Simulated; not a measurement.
# Angle-resolved view of the (100) face of bcc Ta (8-atom slab), part 2 of 5

Wanted: the bands by layer, the work function or ionisation potential, and valence spectra of the (100) face of bcc Ta (8-atom slab).

DFT, PBE, plane-wave PAW, default files, scalar-relativistic (the session's first sound run).

So far, work function, upper face (eV): step 3 (relaxation) 3.84.

**4. Bands by layer**

This is the main run. States are solved along the surface zone's path and weighed by where they lie along the normal, since photoemission sees the top layers.

Input file input.yaml:

```yaml
crystal:
  lattice:
    - [3.30256, 0.0, 0.0]
    - [0.0, 3.30256, 0.0]
    - [0.0, 0.0, 25.55896]
  atoms:
    - { symbol: Ta, position: [1.0, 1.0, 0.7220074805] }
    - { symbol: Ta, position: [0.5, 0.5, 0.6647114853] }
    - { symbol: Ta, position: [1.0, 1.0, 0.5992632354] }
    - { symbol: Ta, position: [0.5, 0.5, 0.532303349] }
    - { symbol: Ta, position: [1.0, 1.0, 0.467696651] }
    - { symbol: Ta, position: [0.5, 0.5, 0.4007367646] }
    - { symbol: Ta, position: [1.0, 1.0, 0.3352885147] }
    - { symbol: Ta, position: [0.5, 0.5, 0.2779925195] }
kpoints:
  mp_grid: { grid: [12, 12, 1] }
scf:
  occupations: { method: fermi_dirac, width: 0.05 }
  n_extra_bands: 8
hamiltonian:
  xc: pbe
  pseudopotentials: { kind: paw }
output:
  forces: true
  write_potential: true
  volumetric_format: []
  efg: { contact_densities: true }
  dos:
    projected: true
    de: 0.05
    e_range: [-30, 12]
    method: { smearing: { sigma: 0.15, scheme: gaussian } }
  eigenstates:
    kpoints:
      - [0.5, 0.5, 0.0]
      - [0.475, 0.475, 0.0]
      - [0.45, 0.45, 0.0]
      - [0.425, 0.425, 0.0]
      - [0.4, 0.4, 0.0]
      - [0.375, 0.375, 0.0]
      # [... 40 more points ...]
      - [0.5, 0.42857143, 0.0]
      - [0.5, 0.46428571, 0.0]
    e_range: [-8.0, 4.0]
    unfold:
      supercell_matrix: [[1, 0, 0], [0, 1, 0], [0, 0, 1]]
      layers:
        axis: 3
        edges: [0.117376, 0.370787, 0.451545, 0.548455, 0.629213, 0.882624]
```

Started as:

```bash
> dft run input.yaml --threads 4 --pin off --max-ram 8192MiB --backend cpu --events-out ev --progress --plain --runs-dir out
```

Numbers of over 12 decimals in the logs are rounded to 6 here.

What it wrote:

```text
[...]
Crystal: 8 atoms, lattice volume = 278.769 Å³
Basis set: ecut = 420 eV, 5549 PW (Γ), exchange–correlation on 48×48×360 points (8 copies of the dense FFT grid, shifted against one another)
Bands: 60, of which v1, the nominal top of the filled ones, is band 52 counted from 1 (51 counted from 0)
Symmetry: 16 space group operations
[...]
k-points: 28 of 144
[...]
SCF iter   1: F=—  HF=-79454.984409 eV  |F-HF|=—  |Δ(HF+E_count)|=         —  Δρ=1.29e-2  dr2=1.59e1  ethr=1.77e-3  ⟨swp⟩=9.4  Hψ=7878  notcnv=0  defer=2
[...]
SCF iter  10: F=-79454.624956 eV  HF=-79454.624956 eV  |F-HF|=1.16e-9  |Δ(HF+E_count)|=   5.33e-9  Δρ=6.07e-7  dr2=1.94e-9  ethr=7.97e-11  ⟨swp⟩=8.6  Hψ=12363  notcnv=0
SCF 1 converged in 10 iterations: F = -79454.624956 eV  dr2 = 1.94e-9
[...]
SCF converged after 10 iterations
Free energy (F): -79454.624956 eV
[...]
Internal energy: -79454.559390 eV  (E = F + TS)
E sigma→0 (E₀):  -79454.592173 eV
Entropy (-TS):   -0.065566 eV (-8.196 meV/atom)
Fermi energy:    7.993222 eV
[...]
--- Forces (eV/Å), atoms counted from 1 ---
  atom   1  Ta    -0.00000000     0.00000000    -0.05708427
  atom   2  Ta     0.00000000     0.00000000     0.02521220
  atom   3  Ta     0.00000000     0.00000000     0.03629387
  atom   4  Ta     0.00000000     0.00000000    -0.15128997
  atom   5  Ta    -0.00000000     0.00000000     0.15128997
  atom   6  Ta     0.00000000     0.00000000    -0.03629387
  atom   7  Ta     0.00000000     0.00000000    -0.02521220
  atom   8  Ta    -0.00000000     0.00000000     0.05708427
  max |Σ_I F_I| component: 1.39e-17 eV/Å
[...]
atom   1  Ta V_zz =   +31.223257   η = 0.0000   by run symmetry: allowed
            electrostatic potential = -14486.925232 V   contact ρ = 8154606.309067 e/Å³
  atom   2  Ta V_zz =   +15.316655   η = 0.0000   by run symmetry: allowed
            electrostatic potential = -14488.091040 V   contact ρ = 8154574.001000 e/Å³
  atom   3  Ta V_zz =    -7.297654   η = 0.0000   by run symmetry: allowed
            electrostatic potential = -14487.829796 V   contact ρ = 8154549.662934 e/Å³
  atom   4  Ta V_zz =    +3.902196   η = 0.0000   by run symmetry: allowed
            electrostatic potential = -14487.991506 V   contact ρ = 8154553.258744 e/Å³
  atom   5  Ta V_zz =    +3.902196   η = 0.0000   by run symmetry: allowed
            electrostatic potential = -14487.991506 V   contact ρ = 8154553.258744 e/Å³
  atom   6  Ta V_zz =    -7.297654   η = 0.0000   by run symmetry: allowed
            electrostatic potential = -14487.829796 V   contact ρ = 8154549.662934 e/Å³
  atom   7  Ta V_zz =   +15.316655   η = 0.0000   by run symmetry: allowed
            electrostatic potential = -14488.091040 V   contact ρ = 8154574.001000 e/Å³
  atom   8  Ta V_zz =   +31.223257   η = 0.0000   by run symmetry: allowed
            electrostatic potential = -14486.925232 V   contact ρ = 8154606.309067 e/Å³
--- Band table (eV; the first three rows and the last of 28) ---
  k-point 0: bands = [... 48 lower, 8.6026, 8.6136, 8.6136, 8.6219, 8.7071, 8.7210, 8.7210, 8.9170, ... 4 higher]
  k-point 1: bands = [... 48 lower, 8.2109, 8.3744, 8.4590, 8.5081, 8.5555, 8.8733, 8.8928, 8.9253, ... 4 higher]
  k-point 2: bands = [... 48 lower, 7.8126, 7.9446, 8.1412, 8.2452, 8.4896, 8.5781, 8.8234, 9.1629, ... 4 higher]
  k-point 27: bands = [... 48 lower, 7.0849, 7.0849, 7.8169, 7.8169, 8.8521, 8.8521, 10.2063, 10.2063, ... 4 higher]
```

The job ended after 18 s (4 threads of Arm Neoverse V2, shared host; peak memory 1 GiB; 69 s of CPU time).

This step gave:

| Property | Result |
| --- | --- |
| free energy | -79454.6250 eV |
| energy at zero smearing | -79454.5922 eV |
| smearing term TS | 0.06557 eV |
| Fermi energy | 7.993 eV |
| share of occupied states in no projected shell | 0.0185 of the occupied states in the window |
| DOS at the Fermi level | 8.063 states/eV/cell |

A(k,E), total over k along the path and E. Zero: Fermi level.

Ten even steps from '0' (0.0 eV⁻¹) to '9' (13.3 eV⁻¹), each cell a mean:
```
003300101122222322122231121200
210343233457975211224445412122
012013344577575443232123421110
211100114443335534542233233112
122222253331112453234433333321
334465633310000146754332455433
668889542000000112357764334566
997655421111111010122246645899
112333531000000101110000124211
223333353310001111100000023332
000122235333333332210002331000
222111101454344532223333543222
112110010013431011222346432211
221110100100000111125541000122
000011010011111000131000000000
000001101000000011110000000000
000000110100000101100000000000
000000010001111001000000000000
000000001100000010000000000000
000000000110001100000000000000
000000000101110100000000000000
000000000001111000000000000000
```
Columns: k along the path (Å⁻¹) from 0 to 3.25; rows upwards: E (eV) from -7.7 to 1.40.

A(k,E), top over k along the path and E. Zero: Fermi level.

Ten even steps from '_' (0.01 eV⁻¹) to '@' (4.17 eV⁻¹), each cell a mean:
```
____====____..........::::::::==--..........::....==::::____
..____==**==--==++++**%%@@%%++::....::..::::::++==::--..__..
________..==++++++++****==**++----::........::--==--..______
..__________....--::--======**==::::--::::::::::..::..____..
..............--::::--......::==++--..::----::::::..::::::..
--::----------::----__________..==##%%++==--::..::--==------
****####**++====::______________..::--==**##++--::::::==****
****++++****--::..______________..__..::::..==****====##****
......::--==++::______________..__....__________::--==::....
::::::::------++--::..______........______________--::::::::
______..::....::++--::::::::::::........______::==::..______
::::::..__....__..====------====--::::::--====::----::::::::
..........__________..------..__....::::....::==--..........
....______________..____________........--==--..________....
__________..__..______......________..::..__________________
____________..__..________________....______________________
______________..__..__________..__....______________________
________________..____........____..________________________
________________....____________..__________________________
____________________..______....____________________________
______________________......________________________________
____________________________________________________________
```
Columns: k along the path (Å⁻¹) from 0 to 3.25; rows upwards: E (eV) from -7.7 to 1.40.

A(k,E), middle over k along the path and E. Zero: Fermi level.

Ten even steps from '_' (0.00 eV⁻¹) to '@' (3.00 eV⁻¹), each cell a mean:
```
__________________....::--::..________........______________
==--____________....::==++====--..__....--==--::..______--==
__::--__________..::====--======++--::--::..::::..____--::__
..__::::____....++++::______::::::++%%**==--====--..--::__..
__....----::::##==............::--::..--++++----==**==::..__
------==##%%%%--::....________..::--::......----==++==------
----++##%%@@++--..________________..::::------==----====----
####++--::..==::....____________..____......::::====--**####
......::..__..--::____________..____....____________::::....
--------::..::::--==--..__..::..__::..______________::------
________::::..::--::::======----++--::::__________--..______
______......______----::::::----........::....--++::________
__......____________..::::::..______....--**++++------::____
----::..____..______________________..::--::::..______..----
________..____..____________________..::..__________________
__________..____..______________....________________________
____________..____..__________..____..______________________
______________..____..........____..________________________
____________________________________________________________
________________..______________..__________________________
__________________..__________..____________________________
____________________..........______________________________
```
Columns: k along the path (Å⁻¹) from 0 to 3.25; rows upwards: E (eV) from -7.7 to 1.40.

Peaks of A(k,E) at the labelled points: for each region the eleven nearest the zero at most, each over 6 % of that point's highest, and the highest may be left out; weight and spread sum the levels within three half widths or 0.3 eV, so near peaks share levels. Peaks of the spectral function, the first 40 of 81 rows:

| point | weight on | E (eV) | A (1/eV) | weight near the peak | rms spread of levels (eV) |
| --- | --- | --- | --- | --- | --- |
| M | total | -3.52 | 8.22 | 2 | 0 |
| M | total | -2.42 | 8.323 | 2 | 0 |
| M | total | -1.68 | 18.86 | 8 | 0.094 |
| M | total | -1.5 | 19.48 | 10 | 0.139 |
| M | total | -1.34 | 11.84 | 6 | 0.086 |
| M | total | -0.9 | 8.737 | 2 | 0 |
| M | total | -0.18 | 8.265 | 2 | 0 |
| M | total | 0.86 | 8.141 | 2 | 0 |
| M | top | -3.52 | 2.629 | 0.647 | 0 |
| M | top | -2.42 | 2.477 | 0.603 | 0 |
| M | top | -1.68 | 3.021 | 1.652 | 0.089 |
| M | top | -1.5 | 5.313 | 2.449 | 0.135 |
| M | top | -1.34 | 4.138 | 1.921 | 0.089 |
| M | top | -0.9 | 2.638 | 0.607 | 0 |
| M | top | -0.18 | 1.911 | 0.459 | 0 |
| M | top | 0.86 | 1.099 | 0.261 | 0 |
| M | middle | -4.12 | 2.25 | 0.564 | 0 |
| M | middle | -3.52 | 0.224 | 0.04 | 0 |
| M | middle | -2.42 | 2.48 | 0.612 | 0 |
| M | middle | -1.68 | 3.645 | 1.407 | 0.091 |
| M | middle | -1.52 | 2.986 | 1.501 | 0.112 |
| M | middle | -0.9 | 1.93 | 0.462 | 0 |
| M | middle | -0.18 | 1.061 | 0.251 | 0 |
| M | middle | 0.86 | 2.976 | 0.743 | 0 |
| Γ | total | -3.64 | 9.328 | 4 | 0.141 |
| Γ | total | -3.4 | 6.136 | 4 | 0.16 |
| Γ | total | -3.26 | 5.765 | 2 | 0.071 |
| Γ | total | -2.84 | 8.144 | 2 | 0.01 |
| Γ | total | -1.7 | 4.134 | 1 | 0 |
| Γ | total | -0.38 | 4.579 | 1 | 0 |
| Γ | total | 0 | 8.485 | 2 | 0.012 |
| Γ | total | 0.62 | 24.99 | 8 | 0.052 |
| Γ | total | 0.92 | 11.29 | 8 | 0.117 |
| Γ | total | 1.28 | 5.36 | 2 | 0.117 |
| Γ | top | -3.64 | 2.635 | 1.085 | 0.138 |
| Γ | top | -3.4 | 1.59 | 1.124 | 0.166 |
| Γ | top | -3.26 | 1.703 | 0.558 | 0.071 |
| Γ | top | -2.86 | 1.929 | 0.467 | 0.01 |
| Γ | top | -1.7 | 0.708 | 0.167 | 0 |
| Γ | top | -0.38 | 1.009 | 0.194 | 0 |

The DOS has structure finer than the step of the table below, so its rows give means over 0.5 eV, whole bins alone (the curve runs from -9.47 to 1.12 eV). Peaks (eV: height): total -2.98: 8.11, -1.48: 14.0, -0.97: 13.2, 0.53: 11.2; Ta 5d -2.77: 6.59, -1.48: 13.3, -0.97: 12.1, 0.53: 9.76; Ta 6s -5.88: 1.11, -5.47: 1.40, -4.17: 2.13, -3.38: 1.82; Ta 6p* -0.88: 0.590, -0.17: 0.683, 0.53: 0.904.

* holds the states left over by the projection beside any projected weight of its own. Table of DOS by E, zero at the Fermi level; means over each step; values in states/eV/cell:

| E (eV) | total | Ta 5d | Ta 6s | Ta 6p* |
| --- | --- | --- | --- | --- |
| -8.5 | 0 | 0 | 0 | 0 |
| -8.0 | 0.0107 | 1.5e-5 | 0.0106 | 6.6e-5 |
| -7.5 | 0.233 | 7.5e-4 | 0.230 | 0.00227 |
| -7.0 | 0.540 | 0.00729 | 0.523 | 0.0101 |
| -6.5 | 0.699 | 0.0241 | 0.657 | 0.0182 |
| -6.0 | 0.853 | 0.0593 | 0.768 | 0.0259 |
| -5.5 | 1.28 | 0.150 | 1.08 | 0.0424 |
| -5.0 | 1.39 | 0.298 | 1.05 | 0.0448 |
| -4.5 | 3.06 | 1.24 | 1.73 | 0.0842 |
| -4.0 | 4.54 | 2.79 | 1.67 | 0.0866 |
| -3.5 | 7.08 | 5.20 | 1.74 | 0.135 |
| -3.0 | 7.97 | 6.47 | 1.32 | 0.174 |
| -2.5 | 6.01 | 5.23 | 0.642 | 0.139 |
| -2.0 | 5.67 | 5.32 | 0.209 | 0.148 |
| -1.5 | 12.4 | 11.8 | 0.268 | 0.324 |
| -1.0 | 12.3 | 11.3 | 0.528 | 0.467 |
| -0.5 | 11.1 | 9.58 | 0.877 | 0.597 |
| 0.0 | 8.24 | 6.90 | 0.762 | 0.571 |
| 0.5 | 9.34 | 8.11 | 0.520 | 0.709 |

Sums over each group's atoms; a table of it gives point samples, which can step over narrow peaks. The DOS of the group by E, zero at the Fermi level; 7 of 10 lines; values in states/eV:

| E (eV) | other layers: Ta 5d | middle: Ta 5d | layer 1: Ta 5d | layer 2: Ta 5d | layer 3: Ta 5d | other layers: Ta 6s | middle: Ta 6s |
| --- | --- | --- | --- | --- | --- | --- | --- |
| -8.5 | 0 | 0 | 0 | 0 | 0 | 0 | 0 |
| -8.0 | 0 | 0 | 0 | 0 | 0 | 0.00119 | 0.00138 |
| -7.5 | 3.5e-4 | 5.7e-5 | 1.5e-4 | 1.6e-4 | 4.3e-5 | 0.0827 | 0.0958 |
| -7.0 | 0.00348 | 0.00160 | 0.00126 | 0.00144 | 7.8e-4 | 0.237 | 0.164 |
| -6.5 | 0.00937 | 0.00802 | 0.00353 | 0.00304 | 0.00281 | 0.290 | 0.142 |
| -6.0 | 0.0202 | 0.0190 | 0.00726 | 0.00652 | 0.00638 | 0.297 | 0.157 |
| -5.5 | 0.0574 | 0.0418 | 0.0163 | 0.0199 | 0.0213 | 0.416 | 0.334 |
| -5.0 | 0.108 | 0.0720 | 0.0254 | 0.0350 | 0.0481 | 0.395 | 0.278 |
| -4.5 | 0.439 | 0.281 | 0.100 | 0.146 | 0.192 | 0.655 | 0.455 |
| -4.0 | 0.982 | 0.727 | 0.183 | 0.395 | 0.404 | 0.618 | 0.358 |
| -3.5 | 2.16 | 0.963 | 0.652 | 0.857 | 0.654 | 0.685 | 0.404 |
| -3.0 | 2.48 | 1.55 | 0.664 | 0.961 | 0.852 | 0.501 | 0.361 |
| -2.5 | 1.94 | 1.34 | 0.537 | 0.785 | 0.618 | 0.246 | 0.160 |
| -2.0 | 2.05 | 0.749 | 0.773 | 0.852 | 0.427 | 0.0893 | 0.0263 |
| -1.5 | 4.86 | 2.72 | 1.57 | 1.71 | 1.58 | 0.118 | 0.0370 |
| -1.0 | 4.17 | 3.25 | 1.51 | 1.20 | 1.46 | 0.218 | 0.0871 |
| -0.5 | 3.27 | 3.01 | 1.19 | 0.843 | 1.24 | 0.322 | 0.237 |
| 0.0 | 2.29 | 2.25 | 0.819 | 0.694 | 0.779 | 0.308 | 0.186 |
| 0.5 | 3.66 | 1.29 | 2.28 | 0.672 | 0.698 | 0.232 | 0.0578 |

This run's widths, added to any smearing of the DOS itself: Gaussian 0.2 eV, Lorentzian 0.05 eV plus 0.05 an eV of depth. The intensity by binding energy, zero at the Fermi level; values in % of the maximum within 13 eV:

| binding energy (eV) | 21.2 eV | 100 eV | 1486.7 eV | 8047.8 eV |
| --- | --- | --- | --- | --- |
| -1.0 | 0.944 | 0.948 | 0.969 | 1.04 |
| -0.5 | 1.89 | 1.89 | 1.93 | 2.06 |
| 0.0 | 35.0 | 34.6 | 36.0 | 38.6 |
| 0.5 | 81.5 | 80.7 | 83.1 | 87.5 |
| 1.0 | 95.6 | 95.1 | 96.2 | 98.0 |
| 1.5 | 98.8 | 99.0 | 98.7 | 98.7 |
| 2.0 | 47.2 | 48.4 | 47.1 | 47.9 |
| 2.5 | 44.7 | 44.9 | 45.9 | 49.3 |
| 3.0 | 51.6 | 52.4 | 54.0 | 60.9 |
| 3.5 | 41.4 | 43.2 | 44.3 | 53.4 |
| 4.0 | 23.2 | 24.2 | 26.2 | 35.6 |
| 4.5 | 11.4 | 12.8 | 14.5 | 24.0 |
| 5.0 | 4.13 | 5.20 | 6.23 | 12.9 |
| 5.5 | 2.21 | 3.25 | 4.18 | 10.5 |
| 6.0 | 1.19 | 1.98 | 2.66 | 7.38 |
| 6.5 | 0.705 | 1.35 | 1.90 | 5.76 |
| 7.0 | 0.447 | 0.935 | 1.35 | 4.27 |
| 7.5 | 0.305 | 0.552 | 0.775 | 2.29 |
| 8.0 | 0.232 | 0.310 | 0.382 | 0.862 |
| 8.5 | 0.187 | 0.222 | 0.254 | 0.469 |
| 9.0 | 0.156 | 0.177 | 0.198 | 0.333 |

Maxima picked by a test of local sharpness, so broad peaks and shoulders can be missing; peaks within 0.45 eV of a curve's cut are left out. Valence peaks, by row:

| photon energy (eV) | binding energy (eV) | height (% of the maximum within 13 eV) | main shell | its share (%) |
| --- | --- | --- | --- | --- |
| 21.2 | 2.85 | 52.14 | Ta 5d | 99.73 |
| 21.2 | 1.45 | 100 | Ta 5d | 99.75 |
| 21.2 | 0.95 | 96.3 | Ta 5d | 99.6 |
| 100 | 2.95 | 52.59 | Ta 5d | 97.24 |
| 100 | 1.45 | 100 | Ta 5d | 99.57 |
| 100 | 0.95 | 95.84 | Ta 5d | 99.17 |
| 1487 | 2.9 | 54.28 | Ta 5d | 95.6 |
| 1487 | 1.45 | 100 | Ta 5d | 99.16 |
| 1487 | 0.95 | 97.09 | Ta 5d | 98.47 |
| 8048 | 3.05 | 61.04 | Ta 5d | 81.46 |
| 8048 | 1.45 | 100 | Ta 5d | 96.72 |
| 8048 | 0.95 | 99.19 | Ta 5d | 94.08 |

The planar mean, electrostatic potential oscillates, so the rows of the table below give means over windows of 1.7 Å about each position, cut where the curve ends. Its maxima inside the range that stand out by 2 % of the span (Å: eV): 7.8: -9.98, 9.4: -6.98, 11.1: -6.37, 12.8: -7.05, 14.5: -6.37, 16.2: -6.98, 17.7: -9.98. Its minima: 7.1: -13.8, 8.5: -13.4, 10.2: -13.2, 11.9: -13.0, 13.6: -13.0, 15.3: -13.2, 17.0: -13.4, 18.5: -13.8.

From the Fermi level. Planar mean, electrostatic potential against z; means over each step:

| z (Å) | planar mean, electrostatic potential (eV) |
| --- | --- |
| 0.85 | 3.84 |
| 2.55 | 3.84 |
| 4.25 | 3.68 |
| 5.95 | -1.23 |
| 7.65 | -11.9 |
| 9.35 | -10.1 |
| 11.05 | -9.62 |
| 12.75 | -10.0 |
| 14.45 | -9.61 |
| 16.15 | -10.1 |
| 17.85 | -11.9 |
| 19.55 | -1.74 |
| 21.25 | 3.66 |
| 22.95 | 3.84 |
| 24.65 | 3.84 |

[end of part 2 of 5]

[Logs are printed without paths, hosts, clocks, repeated set-up lines and the standing remarks that a program may print on its own settings, such as how far it seeks lower states.]

[Hosts, paths, dates, database ids (printed as entryN), source tags and the programs' standing remarks are cut or masked in the printed files.]

[Maps of the electrostatic potential energy from the program leave out the sawtooth potential of an applied field or a dipole correction, so their vacuum need not be flat; work functions include it.]
